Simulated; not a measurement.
# Na2MgCl4 (Pbam): Br_Cl, q = +1, part 3 of 3

How does the lattice of Na2MgCl4 (Pbam) respond to Br_Cl at charge +1, and which states lie at the filling edge? The model is a cell of 42 host atoms with 1 Cl taken out and 1 Br put in.

Plane-wave PAW DFT, PBEsol; relaxation and single points of a defect supercell at fixed charge in a uniform background.

So far. Step 3 (Single point): Under PBEsol at one point at (¼, ¼, ¼), the highest filled state is spin down, spread over 11 of 42 atoms, and the lowest empty one, 0.08 eV above it, is spin down, spread over 14 of 42 atoms.

## Step 5: A variation

Level of this step: plane-wave PAW DFT, PBEsol; relaxation of a defect supercell at fixed charge, one choice changed.

The first relaxation is repeated from another random start, with a change in its input.

qp1_M1.try1/input.yaml reads:

```yaml
crystal:
  lattice:
    - [6.87985061, 0.0, 0.0]
    - [0.0, 11.78917421, 0.0]
    - [0.0, 0.0, 11.37719258]
  atoms:
    - { symbol: Na, position: [0.08588898, 0.6808967, 0.16666667] }
    - { symbol: Na, position: [0.91411102, 0.3191033, 0.16666667] }
[... 13 atom lines left out ...]
    - { symbol: Na, position: [0.91411102, 0.3191033, 0.5] }
    - { symbol: Na, position: [0.41411102, 0.1808967, 0.5] }
[... 8 atom lines left out ...]
    - { symbol: Cl, position: [0.76370264, 0.04401789, 0.5] }
    - { symbol: Cl, position: [0.73629736, 0.54401789, 0.5] }
    - { symbol: Cl, position: [0.26370264, 0.45598211, 0.5] }
[... 1 atom line left out ...]
    - { symbol: Na, position: [0.91411102, 0.3191033, 0.83333333] }
    - { symbol: Na, position: [0.41411102, 0.1808967, 0.83333333] }
[... 1 atom line left out ...]
    - { symbol: Mg, position: [0.5, 0.5, 0.66666667] }
[... 1 atom line left out ...]
    - { symbol: Cl, position: [0.12053902, 0.19631038, 0.66666667] }
[... 1 atom line left out ...]
    - { symbol: Br, position: [0.62053902, 0.30368962, 0.66666667] }
[... 3 atom lines left out ...]
    - { symbol: Cl, position: [0.73629736, 0.54401789, 0.83333333] }
    - { symbol: Cl, position: [0.26370264, 0.45598211, 0.83333333] }
  host:
    repeats: [1, 1, 3]
    atoms:
      - { symbol: Na, position: [0.08588898, 0.6808967, 0.5] }
      - { symbol: Na, position: [0.91411102, 0.3191033, 0.5] }
      # ... 12 more atoms of the perfect host
total_charge: 1
basis:
  ecutwfc: 420
  xc_grid: 2
hamiltonian:
  xc: pbesol
kpoints:
  mp_grid: { grid: [1, 1, 1], shift: [0.25, 0.25, 0.25] }
magnetization:
  spin_polarized: true
  initial_magnetization: 3
  spin_locking: { lock_magnetization: hard }
scf:
  occupations: { method: fixed }
  max_iter: 100
output:
  forces: true
  charged_corrections:
    epsilon: [2.7, 2.76, 2.77]
    static_epsilon: [6.43, 8.7, 6.62]
    defect_position: [0.620101, 0.30343, 0.666667]
relax:
  f_tol: 0.03
  max_steps: 40
  random_displacement: { seed: 5193 }
```

Launch:

```sh
dft run input.yaml --threads 2 --pin off --max-ram 3768MiB --backend cpu --events-out ev --progress --plain --runs-dir out
```

Numbers of over 12 decimals in the logs are rounded to 6 here.

The log of the run:

```text
[...]
Crystal: 42 atoms, lattice volume = 922.779 Å³
Basis set: ecut = 420 eV, 18023 PW (Γ), exchange–correlation on 96×160×160 points (8 copies of the dense FFT grid, shifted against one another)
Bands: 211, of which v1, the nominal top of the filled ones, is band 168 counted from 1 (167 counted from 0)
Symmetry: 1 space group operations
k-points: 1
[...]
Starting moments: Σ|m| = 3 μB on 42 of 42 sites
[...]
SCF iter   1: F=—  HF=-56409.849880 eV  |F-HF|=—  |Δ(HF+E_count)|=         —  Δρ=3.90e-2 (↑2.95e-2 ↓3.90e-2)  dr2=4.23e1  dr2_m=3.07e-1  M=3.000 μB ∫|m|=3.000 μB  β_m=0.30  ethr=3.10e-3  ⟨swp⟩=6.0  Hψ=1242  notcnv=0  defer=77
[...]
SCF iter  21: F=-56389.873074 eV  HF=-56389.873074 eV  |F-HF|=7.05e-9  |Δ(HF+E_count)|=   2.00e-7  Δρ=1.94e-6 (↑1.41e-6 ↓1.94e-6)  dr2=9.45e-8  dr2_m=9.38e-9  M=3.000 μB ∫|m|=3.003 μB  ethr=2.53e-10  ⟨swp⟩=2.0  Hψ=597  notcnv=0
SCF 1 converged in 21 iterations: F = -56389.873074 eV  dr2 = 9.45e-8
[...]
relax step   1: F+E_penalty+E_count = -56389.87307410 eV  Δ(F+E_penalty+E_count) = +0.000e0 eV  max|allowed force component| = 9.938e-1 eV/Å  Δτ_max = 0.0000 Å  (21 SCF iters, dr2 threshold 2.25e-5 eV, accepted)
[...]
relax step   2: F+E_penalty+E_count = -56390.24571176 eV  Δ(F+E_penalty+E_count) = -3.726e-1 eV  max|allowed force component| = 5.434e-1 eV/Å  Δτ_max = 0.1430 Å  (15 SCF iters, dr2 threshold 6.17e-5 eV, accepted)
[...]
relax step   5: F+E_penalty+E_count = -56390.39052153 eV  Δ(F+E_penalty+E_count) = -4.362e-3 eV  max|allowed force component| = 5.213e-2 eV/Å  Δτ_max = 0.0620 Å  (14 SCF iters, accepted)
[...]
relax step  10: F+E_penalty+E_count = -56390.43569555 eV  Δ(F+E_penalty+E_count) = -6.299e-3 eV  max|allowed force component| = 4.228e-2 eV/Å  Δτ_max = 0.0529 Å  (12 SCF iters, accepted)
[...]
relax step  11: F+E_penalty+E_count = -56390.43926417 eV  Δ(F+E_penalty+E_count) = -3.569e-3 eV  max|allowed force component| = 2.530e-2 eV/Å  Δτ_max = 0.0347 Å  (11 SCF iters, accepted)
[...]
SCF converged after 11 iterations
[...]
Magnetization: 3.0000 μB (169.0000 up, 166.0000 down)
Absolute magnetization: 3.0189 μB (∫|ρ↑−ρ↓|, with the PAW one-centre terms)
[...]
Per-site moments (μB) at R_I (Å): [(0.00578258, 1.141753), (0.00684248, 1.131144), (0.00460497, 1.141479), [... 39 left out ...]
Free energy (F): -56390.439264 eV
[...]
Internal energy: -56390.439264 eV  (E = F + TS)
E sigma→0 (E₀):  -56390.439264 eV
Fermi energy:    4.611086 (↑ 7.368995, ↓ 1.807255) eV
[...]
--- Forces (eV/Å), atoms counted from 1 ---
  atom   1  Na     0.00157765     0.00340149     0.00344136
  atom   2  Na     0.00294971    -0.00874969     0.00370678
  [... 13 atoms left out ...]
  atom  16  Na    -0.00140880    -0.00766393    -0.00390889
  atom  17  Na    -0.00297916    -0.01337741    -0.00031137
  [... 9 atoms left out ...]
  atom  27  Cl     0.00995762    -0.00023228    -0.00630930
  atom  28  Cl    -0.02529748    -0.00239815     0.00923633
  [... 1 atom left out ...]
  atom  30  Na     0.00013912    -0.00762037     0.00136145
  atom  31  Na    -0.00035782    -0.00682132    -0.00165394
  [... 1 atom left out ...]
  atom  33  Mg     0.02012468    -0.01356697     0.00515328
  [... 3 atoms left out ...]
  atom  37  Br    -0.00107571     0.00916620     0.00249856
  [... 3 atoms left out ...]
  atom  41  Cl    -0.00244331     0.00770941    -0.00865533
  atom  42  Cl    -0.01047843     0.00240754     0.00047476
  max |Σ_I F_I| component: 8.86e-5 eV/Å
[...]
--- Band table (eV) ---
[...]
--- Relaxed structure (11 steps of the walk, 11 accepted, 0 SCFs on fresh bases) ---
  F+E_penalty+E_count = -56390.43926417 eV   max|allowed force component| = 2.530e-2 eV/Å
  atoms:
    - { symbol: Na, position: [0.079127, 0.681748, 0.169107] }
    - { symbol: Na, position: [0.915103, 0.322179, 0.165150] }
    [... 13 atoms left out ...]
    - { symbol: Na, position: [0.941583, 0.329847, 0.488898] }
    - { symbol: Na, position: [0.400384, 0.153589, 0.483604] }
    [... 9 atoms left out ...]
    - { symbol: Cl, position: [0.767056, 0.546267, 0.499753] }
    - { symbol: Cl, position: [0.327404, 0.431104, 0.523191] }
    [... 1 atom left out ...]
    - { symbol: Na, position: [0.939995, 0.335079, 0.839404] }
    - { symbol: Na, position: [0.395198, 0.168207, 0.838025] }
    [... 1 atom left out ...]
    - { symbol: Mg, position: [0.542035, 0.530160, 0.676634] }
    [... 3 atoms left out ...]
    - { symbol: Br, position: [0.601090, 0.292020, 0.651548] }
    [... 3 atoms left out ...]
    - { symbol: Cl, position: [0.763334, 0.548687, 0.845713] }
    - { symbol: Cl, position: [0.297617, 0.457677, 0.832931] }
```

Run time: 7.2 min. Hardware: 2 threads of Arm Neoverse V2, shared host; peak memory 2 GiB.

The change under test: higher spin. Keys that steer the run, such as step limits, occupations and the start, can differ too, as the input shows.

Relaxation path:

```tsv
step	energy less that of the first step (eV)	largest force component (eV/Å)
1	0.0000	0.9938
2	-0.3726	0.5434
3	-0.4999	0.1201
4	-0.5131	0.0332
5	-0.5174	0.0521
6	-0.5248	0.0441
7	-0.5387	0.1001
8	-0.5449	0.1082
9	-0.5563	0.0569
10	-0.5626	0.0423
11	-0.5662	0.0253
```

The atoms that moved most (Å, from the sites as typed, ahead of the random displacement, the mean shift of all atoms taken out):

```tsv
atom	dx	dy	dz	length
Cl28	0.440	-0.291	0.257	0.587
Mg33	0.291	0.358	0.107	0.473
Na17	-0.093	-0.320	-0.193	0.385
Na30	0.180	0.191	0.062	0.269
Na16	0.191	0.129	-0.133	0.266
Br37	-0.132	-0.135	-0.179	0.260
Na15	-0.052	0.245	0.020	0.252
Cl41	0.188	0.057	0.134	0.238
```

With the change (higher spin) the relaxation ends 5.650 eV above the first.

From the caveats of place-levels on the PBEsol run of this state at one point at (¼, ¼, ¼), each cut to its opening words:

- charge +1 (1 μB): how wide its charge is, is not read beside other atoms or cores, and a band state would take no correction
- charge +1 (1 μB): a band-filling correction moves a carrier to the host's band edge, which changes its energy by -0.137 eV
- charge +1 (1 μB): its alignment with the host at atomic sites is doubtful: the mean over the far sites moves by +0.0520 eV from their farther parts to their nearer, more than [...]
- charge +1 (1 μB): its displacements don't fall off away from the defect: farther atoms stand 0.029 Å off the host's places

The relaxation ends 13 meV an atom lower than the displaced start, with a largest force component of 0.025 eV/Å.

## Step 6: Summary of results

```yaml
charge: +1
total_moment: 1.00 μB, locked in the input
energy_gained_in_the_first_finished_relaxation_of_this_state_as_set_up: 0.38 eV, from the randomly displaced start
largest_displacement_from_the_ideal_sites: 0.16 Å
neighbours_of_br37: Mg 2.70, Na 2.87, Na 2.89, Na 2.90, Na 2.90, Cl 3.57, Cl 3.57, Cl 3.57, Cl 3.62 Å
move_of_br37_off_its_site: 0.11 Å
highest_filled_state_at_the_first_k_point: spin down, spread over 11 of 42 atoms
lowest_empty_state_at_the_first_k_point: 0.08 eV above it, spin down, spread over 14 of 42 atoms
largest_moment_in_an_atom_s_sphere: 0.17 μB on Br37
```

At charge +1 the cell relaxes by 0.38 eV from its start (a figure that depends in part on that start) in its first finished relaxation; after the last one (PBEsol) atoms stand up to 0.16 Å from the ideal sites; at the first k-point the highest filled state is spread over 11 of 42 atoms and the lowest empty one lies 0.08 eV above it. place-levels (PBEsol) holds charge +1 at 1 μB, and puts (+1/0) at 0.00 eV (with band filling) above the valence top, with a gap of 4.91 eV. The energy fell by 0.382 eV from the randomly displaced start; against the sites as typed, Na30 ends farthest off, by 0.16 Å, once the mean shift is taken out. Under PBEsol at one point at (¼, ¼, ¼), the place-levels run that reads this state adds a band-filling term of -0.14 eV, which it does where it finds carriers beyond a band edge of the host. With the change (higher spin) the relaxation ends 5.650 eV above the first. Limits: one k-point off the zone centre stands for the whole zone; the images are only 6.9 Å apart; PBEsol makes the gap too small and tends to spread out bound carriers.

[Logs are printed without paths, hosts, clocks, repeated set-up lines and the standing remarks that a program may print on its own settings, such as how far it seeks lower states.]

[Hosts, paths, dates, database ids (printed as entryN), source tags and the programs' standing remarks are cut or masked in the printed files.]

[A defect's name tells the site on which it was built; relaxed atoms can leave that site.]

[For some hosts the program warned that the k-mesh of the response run may be too coarse for force constants and the static dielectric constant; such warnings are not shown here.]
